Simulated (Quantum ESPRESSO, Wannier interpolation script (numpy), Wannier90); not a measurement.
# CrTe: cost and accuracy of the Hall conductivities, part 2 of 2

Aim: repeat the whole chain for CrTe with tighter settings, and see what each step buys.

Quantum ESPRESSO and Wannier90; PBE, plane waves, spinors with spin–orbit coupling; Wannier interpolation.

So far. Step 7 (The state with spin–orbit coupling, Quantum ESPRESSO): Against the run before, the free energy moves by -45 meV an atom.

**9. Sums over the zone**

Level of this step: Wannier interpolation of PBE plane-wave DFT on spinors with spin-orbit coupling, PseudoDojo norm-conserving fully relativistic potentials; rigid bands, intrinsic parts; majority spin along the axis (Wannier interpolation script (numpy)).

The same sums are made on Wannier90's model.

Contents of berry.in:

```
seed = w
model = wannier90
reduce_mesh = true
fermi_energy = 13.69282
temperature = 300
threads = 4
electrons = 24
moments = -0.000 0.000 3.499  0.000 -0.000 3.499  0.000 0.000 -0.081  0.000 -0.000 -0.081
meshes = 24 24 18  56 56 42  84 84 63
outer_window = -0.24 23.73
frozen_window = -0.24 16.69
broadening = 0.05
plane = -0.5 -0.0 -0.5  1 0 0  0 0 1
plane_points = 61
node_window = 0.2
node_mesh = 10
```

Started as:

```
$ python berry.py berry.in
```

The program printed:

```text
Wannier interpolation of Berry-phase quantities

 bands 62, functions 40, k-points 48 (4 4 3), neighbours 8
 states in the outer window: 49 to 60; frozen: 34 to 37
 subspace: Omega_I = 57.9765 A^2 [...]; least singular value of the projections 2.18e-11; [...]; share on the trial orbitals 0.9379
 total spread 96.6972 A^2
   n      centre (A)                     spread (A^2)
   1   -0.0132   -0.0044   -0.0587     6.0649
   2   -0.2309   -0.1576    0.1151     8.3819
   3   -0.0003   -0.0002   -0.0006     0.8417
   4    0.0073    0.0055    0.0024     2.0427
   5   -0.0002    0.0001    0.0001     0.8726
   6   -0.0047   -0.0014   -0.0002     1.3456
[...]
sums are averaged over 24 operations of the point group (12 with time reversal)
 Fermi level of the model for 24 electrons at 300 K: 13.6904 eV (-2 meV from the typed one)
 model ready after 7 s

 anomalous Hall conductivity at the Fermi level (S/cm)
   mesh            T = 0: yz          zx          xy    |  T: yz          zx          xy       seconds   points summed
   24   24   18          0.0         0.0       319.6  |         0.0         0.0       378.7      15.7     10368
   56   56   42          0.0         0.0       281.1  |         0.0         0.0       308.6      12.8      9216
   84   84   63          0.0         0.0       290.5  |         0.0         0.0       378.6      37.3     25344
 mesh 24 24 18: spin Hall z:xy x:yz y:zx    -101.7     185.3     241.1; orbital     563.8     444.6     895.6; Nernst   0.000   0.000  -4.620
 mesh 56 56 42: spin Hall z:xy x:yz y:zx     -77.3      81.1     240.5; orbital     585.9     479.1     909.1; Nernst   0.000   0.000  -4.194
 mesh 84 84 63: spin Hall z:xy x:yz y:zx     -79.8      90.4     247.2; orbital     583.7     480.1     900.0; Nernst   0.000   0.000  -4.115
 largest part removed by the averaging on the shifted mesh 24 24 18 (noise of model and mesh): ahc 26, shc 53, ohc 29

 at the Fermi level, T = 300 K: states below 24.000, density of states 2.395 /eV a cell
 anomalous Nernst conductivity yz zx xy (A/(m K)):     0.000     0.000    -4.115
 plasma energies xx yy zz (eV):    3.655    3.655    4.660
 spin moment of the model (muB):    0.000    0.000    7.436
 orbital moment about the atoms (muB):   0.0000   0.0000   0.0048
 spin Hall conductivity ((hbar/e) S/cm); rows current, columns field
   x         0.0        0.0        0.0
             0.0        0.0       90.4
             0.0     -247.2        0.0
   y         0.0        0.0      -90.4
             0.0        0.0        0.0
           247.2        0.0        0.0
   z         0.0      -79.8        0.0
            79.8        0.0        0.0
             0.0        0.0        0.0
 orbital (atom-centred) Hall conductivity ((hbar/e) S/cm); rows current, columns field
   x         0.0        0.0        0.0
             0.0        0.0      480.1
             0.0     -900.0        0.0
   y         0.0        0.0     -480.1
             0.0        0.0        0.0
           900.0        0.0        0.0
   z         0.0      583.7        0.0
          -583.7        0.0        0.0
             0.0        0.0        0.0
[...]
curvature map on 61 x 61 points: largest |Omega| x y z (A^2)      268.8      201.9      136.7

 touching points of neighbouring bands within 0.2 eV: 26 found (9 s; the search isn't exhaustive)
    k (fractional)              lower band  E-EF (eV)  Chern number
  -0.2803   0.4038   0.0479       24      -0.026 line or unresolved
  -0.2938  -0.3020   0.0091       25       0.025       -1
   0.1293  -0.4089  -0.0204       24      -0.013 line or unresolved
   0.0194   0.4042   0.4287       24       0.132 line or unresolved
  -0.3724   0.4219   0.3339       24      -0.056 line or unresolved
   0.3385   0.3315  -0.0557       25       0.054 line or unresolved
  -0.4073   0.3948  -0.3358       24      -0.127 line or unresolved
   0.1203   0.2877   0.0341       24      -0.057 line or unresolved
   0.4420  -0.3574   0.3503       24       0.098       +1
  -0.4107   0.1422   0.0043       24       0.044 line or unresolved
  -0.3821  -0.3829  -0.0604       24      -0.039       +1
   0.0350   0.3877  -0.4112       24       0.100       +1
   0.4279  -0.0455  -0.3956       24       0.092       +1
   0.1135   0.3648   0.2852       24       0.100       +1
   0.0907   0.4689   0.3430       24       0.076 line or unresolved
   0.3663  -0.4085   0.2890       24      -0.172 line or unresolved
   0.0032  -0.4103   0.3551       24      -0.089       -1
   0.4442  -0.3551  -0.3480       24       0.103       -1
  -0.2893  -0.1215   0.0125       24      -0.064 line or unresolved
   0.3587   0.0711   0.3819       24       0.104       +1
  -0.4029  -0.0195   0.4240       24       0.113       -1
   0.3019   0.4367  -0.0008       24       0.011 line or unresolved
   0.3438   0.0067  -0.4916       24       0.081       -1
  -0.0049   0.3494  -0.4972       24       0.081 line or unresolved
  -0.0118  -0.3375  -0.4838       24       0.078       -1
  -0.2979  -0.2645  -0.0006       24       0.004 line or unresolved

 done after 89 s
```

It took 89 s on 4 threads of Arm Neoverse V1, shared host; peak memory 0.4 GiB; 5 min of CPU time.

The model follows the run's bands within 1.5 eV of the Fermi energy to 43 meV r.m.s. and 276 meV at worst, inside the 50 and 400 meV that were set as limits.

On the meshes from coarse to fine the Hall conductivity along the spin axis at 300 K reads 379, 309 and 379 S/cm. The last step changes it by about 18 %, so the sum is not converged.

On the meshes from coarse to fine the spin Hall component z:xy at 300 K reads -102, -77 and -80 (hbar/e) S/cm. The last step changes it by about 3 %.

**10. The state with spin–orbit coupling, Quantum ESPRESSO**

The chain is run anew with the cutoff, the self-consistent mesh, the Wannier mesh and the top of the frozen window raised together, so their effects aren't told apart.

Starting order: parallel moments, majority spin along (0.00, 0.00, 1.00).

Contents of scf.in:

```
&control
  calculation = 'scf', prefix = 'w', outdir = './tmp', pseudo_dir = './pseudo'
/
&system
  ibrav = 0, nat = 4, ntyp = 2
  ecutwfc = 94
  occupations = 'smearing', smearing = 'fd', degauss = 0.003675
  nbnd = 79
  noncolin = .true., lspinorb = .true.
  starting_magnetization(1) = 0.321, angle1(1) = 0.0000, angle2(1) = 0.0000
/
&electrons
  conv_thr = 1e-09, mixing_beta = 0.4, mixing_mode = 'plain', electron_maxstep = 100
/
CELL_PARAMETERS angstrom
 3.98100000 0.00000000 0.00000000
 -1.99050000 3.44764713 0.00000000
 0.00000000 0.00000000 6.21100000
ATOMIC_SPECIES
 Cr 1.0 Cr.upf
 Te 1.0 Te.upf
ATOMIC_POSITIONS crystal
 Cr 0.00000000 0.00000000 0.00000000
 Cr 0.00000000 0.00000000 0.50000000
 Te 0.33333333 0.66666667 0.25000000
 Te 0.66666667 0.33333333 0.75000000
K_POINTS automatic
 8 8 5 0 0 0
```

Started as:

```
$ OMP_NUM_THREADS=1 mpirun -n 4 pw.x -nk 4 -in scf.in > scf.out
```

The program printed:

```text
[excerpt: banner, timings and solver notes left out]
[banner, memory and clock lines left out]
     bravais-lattice index     =            0
     lattice parameter (alat)  =       7.5230  a.u.
     unit-cell volume          =     575.2718 (a.u.)^3
     number of atoms/cell      =            4
     number of atomic types    =            2
     number of electrons       =        60.00
[...]
xc contribution           =    -151.89273747 Ry
     ewald contribution        =    -485.94229085 Ry
     total magnetization       =     0.00     0.00     7.44 Bohr mag/cell
     absolute magnetization    =     7.92 Bohr mag/cell
     convergence has been achieved in  11 iterations
     XML data file, charge density, pseudopotentials, collected wavefunctions
                                        0.00s GPU  (     515 calls)
                                        0.00s GPU  (     515 calls)
[key lines of the parts left out:]
!    total energy              =    -775.23294581 Ry
the Fermi energy is    13.6882 ev
```

Wall time 5.7 min (4 MPI ranks).

This step gave:

| Property | Result |
| --- | --- |
| Fermi energy | 13.69 eV |
| magnetization | 0, 0, 7.44 μB |
| absolute magnetization | 7.92 μB |

The run ends ferromagnetic, in the typed pattern.

Against the run before, the free energy moves by -6.5 meV an atom.

**11. Wannier90**

Wannier90 is run for this member, with no localisation steps.

Contents of w.win:

```
num_wann = 40
num_bands = 62
exclude_bands = 1-36
dis_win_max = 23.73
dis_froz_max = 17.69
dis_num_iter = 100
dis_conv_tol = 1e-7
dis_mix_ratio = 0.8
num_iter = 0
conv_tol = 1e-6
conv_window = 4
num_print_cycles = 50
guiding_centres = true
spinors = true
spn_formatted = true
write_u_matrices = true
begin projections
f=0.000000,0.000000,0.000000:s;d
f=0.000000,0.000000,0.500000:s;d
f=0.333333,0.666667,0.250000:s;p
f=0.666667,0.333333,0.750000:s;p
end projections
begin unit_cell_cart
ang
 3.98100000 0.00000000 0.00000000
 -1.99050000 3.44764713 0.00000000
 0.00000000 0.00000000 6.21100000
end unit_cell_cart
begin atoms_frac
Cr 0.00000000 0.00000000 0.00000000
Cr 0.00000000 0.00000000 0.50000000
Te 0.33333333 0.66666667 0.25000000
Te 0.66666667 0.33333333 0.75000000
end atoms_frac
mp_grid = 5 5 3
begin kpoints
 0.0000000000 0.0000000000 0.0000000000
 0.0000000000 0.0000000000 0.3333333333
 0.0000000000 0.0000000000 0.6666666667
 ... (the rest of the uniform mesh)
end kpoints
```

Started as:

```
$ OMP_NUM_THREADS=1 mpirun -n 4 wannier90.x w > wannier90.out
```

The program printed:

```text
[excerpt: banners, tables of k-points and intermediate centres left out]
                                    SYSTEM
                                    ------
                              Lattice Vectors (Ang)
                    a_1     3.981000   0.000000   0.000000
                    a_2    -1.990500   3.447647   0.000000
                    a_3     0.000000   0.000000   6.211000
                   Unit Cell Volume:      85.24649  (Ang^3)
                        Reciprocal-Space Vectors (Ang^-1)
                    b_1     1.578293   0.911228  -0.000000
[...]
 All done: wannier90 exiting
```

Wannier90's subspace iteration was stopped at its cap, which is common practice; the check of the interpolation is the first test of the model.

Read from the output:

```yaml
gauge_invariant_spread: 69.53 Å²
diagonal_spread: 10.64 Å²
off_diagonal_spread: 44.67 Å²
total_spread: 124.8 Å²
```

Interpolated by postw90 (geninterp) along a path through the zone, the model misses the run's bands near the Fermi energy by 34 meV r.m.s. (183 meV at most).

**12. Interpolation on dense meshes**

The same sums are made on Wannier90's model.

Contents of berry.in:

```
seed = w
model = wannier90
reduce_mesh = true
fermi_energy = 13.68822
temperature = 300
threads = 4
electrons = 24
moments = 0.000 0.000 3.477  -0.000 -0.000 3.477  -0.000 -0.000 -0.085  -0.000 0.000 -0.085
meshes = 30 30 18  60 60 36  90 90 54
outer_window = -0.24 23.73
frozen_window = -0.24 17.69
broadening = 0.05
plane = -0.5 -0.0 -0.5  1 0 0  0 0 1
plane_points = 61
node_window = 0.2
node_mesh = 10
```

Started as:

```
$ python berry.py berry.in
```

The program printed:

```text
Wannier interpolation of Berry-phase quantities

 bands 62, functions 40, k-points 75 (5 5 3), neighbours 8
 states in the outer window: 51 to 60; frozen: 37 to 39
 subspace: Omega_I = 69.5312 A^2 [...]; least singular value of the projections 3.39e-11; [...]; share on the trial orbitals 0.9361
 total spread 124.8072 A^2
   n      centre (A)                     spread (A^2)
   1   -0.0052   -0.0167   -0.0455     8.9514
   2    0.0014   -0.1817   -0.0391    19.0033
   3    0.0000    0.0000    0.0000     0.8834
   4    0.0000    0.0000    0.0000     1.7624
   5    0.0000    0.0000    0.0000     0.8876
   6    0.0000    0.0000    0.0000     1.6262
[...]
sums are averaged over 24 operations of the point group (12 with time reversal)
 Fermi level of the model for 24 electrons at 300 K: 13.6670 eV (-21 meV from the typed one)
 model ready after 8 s

 anomalous Hall conductivity at the Fermi level (S/cm)
   mesh            T = 0: yz          zx          xy    |  T: yz          zx          xy       seconds   points summed
   30   30   18          0.0         0.0       398.7  |         0.0         0.0       234.2      16.1     16200
   60   60   36          0.0         0.0       397.5  |         0.0         0.0       207.8      10.1      9975
   90   90   54          0.0         0.0       305.4  |         0.0         0.0       250.9      27.4     27750
 mesh 30 30 18: spin Hall z:xy x:yz y:zx     -43.7      80.4     267.4; orbital     599.5     520.5     765.7; Nernst   0.000   0.000  -2.619
 mesh 60 60 36: spin Hall z:xy x:yz y:zx     -47.2     106.2     258.3; orbital     589.1     568.6     743.4; Nernst   0.000   0.000  -1.597
 mesh 90 90 54: spin Hall z:xy x:yz y:zx     -47.9     107.7     259.0; orbital     591.8     571.3     745.6; Nernst   0.000   0.000  -2.676
 largest part removed by the averaging on the shifted mesh 30 30 18 (noise of model and mesh): ahc 12, shc 219, ohc 40

 at the Fermi level, T = 300 K: states below 24.000, density of states 2.262 /eV a cell
 anomalous Nernst conductivity yz zx xy (A/(m K)):     0.000     0.000    -2.676
 plasma energies xx yy zz (eV):    3.478    3.478    4.300
 spin moment of the model (muB):    0.000    0.000    7.474
 orbital moment about the atoms (muB):   0.0000   0.0000  -0.0078
 spin Hall conductivity ((hbar/e) S/cm); rows current, columns field
   x         0.0        0.0        0.0
             0.0        0.0      107.7
             0.0     -259.0        0.0
   y         0.0        0.0     -107.7
             0.0        0.0        0.0
           259.0        0.0        0.0
   z         0.0      -47.9        0.0
            47.9        0.0        0.0
             0.0        0.0        0.0
 orbital (atom-centred) Hall conductivity ((hbar/e) S/cm); rows current, columns field
   x         0.0        0.0        0.0
             0.0        0.0      571.3
             0.0     -745.6        0.0
   y         0.0        0.0     -571.3
             0.0        0.0        0.0
           745.6        0.0        0.0
   z         0.0      591.8        0.0
          -591.8        0.0        0.0
             0.0        0.0        0.0
[...]
curvature map on 61 x 61 points: largest |Omega| x y z (A^2)      742.1      431.6     1531.0

 touching points of neighbouring bands within 0.2 eV: 32 found (10 s; the search isn't exhaustive)
    k (fractional)              lower band  E-EF (eV)  Chern number
   0.1146  -0.3881   0.0273       24      -0.038 line or unresolved
  -0.3973   0.1519   0.0174       24       0.109 line or unresolved
   0.4740  -0.4719   0.4255       24       0.159 line or unresolved
   0.0698   0.3862  -0.3714       24       0.097 line or unresolved
   0.1127   0.4365   0.3044       24       0.101 line or unresolved
   0.0236   0.4396   0.4208       24       0.152       -1
  -0.0179   0.3798   0.3429       24      -0.057       +1
   0.4731   0.1213   0.2619       24       0.079 line or unresolved
  -0.3648  -0.0062  -0.3385       24      -0.075       -1
   0.4130   0.4659   0.2734       24       0.094 line or unresolved
  -0.1102  -0.2331   0.1220       24       0.043 line or unresolved
  -0.0012  -0.3673  -0.3357       24      -0.081       -1
   0.2494  -0.2396  -0.1712       24      -0.100 line or unresolved
  -0.0278  -0.4535   0.4176       24       0.140 line or unresolved
  -0.2411  -0.1208  -0.0968       24       0.049       -1
   0.4575   0.0091  -0.4259       24       0.159 line or unresolved
  -0.2885   0.0337  -0.1642       24      -0.142       +1
  -0.4382  -0.4776   0.3540       24       0.087 line or unresolved
  -0.4376  -0.1087   0.3124       24       0.098 line or unresolved
  -0.0675   0.3176  -0.1495       24      -0.088       +1
  -0.2480   0.2288  -0.1795       24      -0.079 line or unresolved
   0.1104   0.2533  -0.0941       24       0.001 line or unresolved
  -0.3925  -0.0641  -0.3812       24       0.104 line or unresolved
   0.2438   0.1138   0.1037       24       0.029 line or unresolved
  -0.2859   0.2362   0.1650       24      -0.078 line or unresolved
   0.2390  -0.3930   0.0489       24       0.127 line or unresolved
   0.3822   0.3848  -0.0107       24      -0.016 line or unresolved
  -0.4355  -0.4423   0.2166       24       0.018       -1
  -0.4359  -0.4437  -0.2100       24      -0.002 line or unresolved
   0.3376  -0.0913   0.1284       24      -0.027 line or unresolved
   0.0071   0.3357  -0.4926       24       0.143       -1
   0.0545  -0.3017   0.1589       24      -0.098 line or unresolved

 done after 80 s
```

It took 80 s on 4 threads; peak memory 0.53 GiB; 4.3 min of CPU time.

Counting electrons on the dense mesh moves the Fermi energy by -21 meV from the typed one; the mesh and smearing of the self-consistent run and the miss of the model all enter. All sums of the script use the moved value.

The model follows the run's bands within 1.5 eV of the Fermi energy to 34 meV r.m.s. and 183 meV at worst, inside the 50 and 400 meV that were set as limits.

On the meshes from coarse to fine the Hall conductivity along the spin axis at 300 K reads 234, 208 and 251 S/cm. The last step changes it by about 17 %, so the sum is not converged.

On the meshes from coarse to fine the spin Hall component z:xy at 300 K reads -44, -47 and -48 (hbar/e) S/cm. The last step changes it by about 1 %, so at the Fermi energy the sum has settled for this model.

**13. The runs together**

```csv
run,Hall conductivity along the spin axis (S/cm),spin Hall conductivity ((hbar/e) S/cm),"miss along the path near the Fermi energy, r.m.s. (eV)"
"1088.5 eV, SCF 6×6×4, Wannier 4×4×3",379,-80,0.0434
"1278.9 eV, SCF 8×8×5, Wannier 5×5×3",251,-48,0.0336
```

The runs together. The anomalous Hall conductivity by shift of the Fermi energy, zero at the neutral filling:

```csv
shift of the Fermi energy (eV),"1088.5 eV, SCF 6×6×4, Wannier 4×4×3 (S/cm)","1278.9 eV, SCF 8×8×5, Wannier 5×5×3 (S/cm)"
-1.50,43,-11.9
-1.40,-564,-288
-1.35,-666,-445
-1.25,-280,-469
-1.20,-164,-311
-1.10,-131,-134
-1.00,-256,-184
-0.95,-324,-320
-0.85,-517,-562
-0.75,-410,-400
-0.70,-366,-329
-0.60,-313,-249
-0.55,-394,-297
-0.45,-469,-486
-0.35,-306,-430
-0.30,-321,-374
-0.20,-310,-282
-0.10,-116,-118
-0.05,86.5,34.5
0.00,379,251
0.05,657,402
0.10,748,505
0.20,298,65.8
0.30,-429,-772
0.35,-465,-770
0.45,-404,-633
0.55,-483,-587
0.60,-504,-566
0.70,-488,-437
0.75,-498,-354
0.85,-878,-777
0.95,-980,-925
1.00,-953,-1000
1.10,-1154,-1017
1.20,-851,-823
1.25,-612,-642
1.35,-578,-128
1.40,-514,-243
1.50,-22.2,-450
```

**14. What came out**

| Property | Result |
| --- | --- |
| Hall conductivity along the spin axis, 1088.5 eV, SCF 6×6×4, Wannier 4×4×3 | 379 S/cm, in doubt |
| Hall conductivity along the spin axis, 1278.9 eV, SCF 8×8×5, Wannier 5×5×3 | 251 S/cm, in doubt |

What this shows: Runs whose values don't stand are left out. From the first to the last of the runs compared the Hall conductivity along the spin axis goes from 379 to 251 S/cm; the last two still differ by 128, so even the tightest is not shown to be converged. In doubt for 1088.5 eV, SCF 6×6×4, Wannier 4×4×3: the Hall value (not converged in the mesh; a trial orbital is missing at some k-point) and the spin Hall value (on the coarsest mesh the averaging over the point group removed a part that isn't small against it; a trial orbital is missing at some k-point). In doubt for 1278.9 eV, SCF 8×8×5, Wannier 5×5×3: the Hall value (not converged in the mesh; a trial orbital is missing at some k-point) and the spin Hall value (on the coarsest mesh the averaging over the point group removed a part that isn't small against it; a trial orbital is missing at some k-point). The spin Hall value goes -80? → -48? (? marks a value in doubt). The net moment goes 7.51 → 7.44 μB, and the miss along the path 43 → 34 meV. Only the intrinsic part is computed; wherever there are carriers, scattering adds side-jump and skew parts of either sign. The typed magnetic state was kept; it was not shown to be the lowest, and a real sample may order otherwise.

[Logs and program files are shortened in this print: banners, set-up blocks, solver, clock and traceback lines can be left out without a mark of their own.]

[Logs are printed without paths, hosts, clocks, repeated set-up lines and the standing remarks that a program may print on its own settings, such as how far it seeks lower states.]

[Hosts, paths, dates, database ids (printed as entryN), source tags and the programs' standing remarks are cut or masked in the printed files.]

[Where a cell is said to come from a database of computed structures, the database is the Materials Project.]

[Lattice constants of own cells that a recipe calls measured were typed without a cited source.]

[This study's Quantum ESPRESSO runs used version 7.5.]
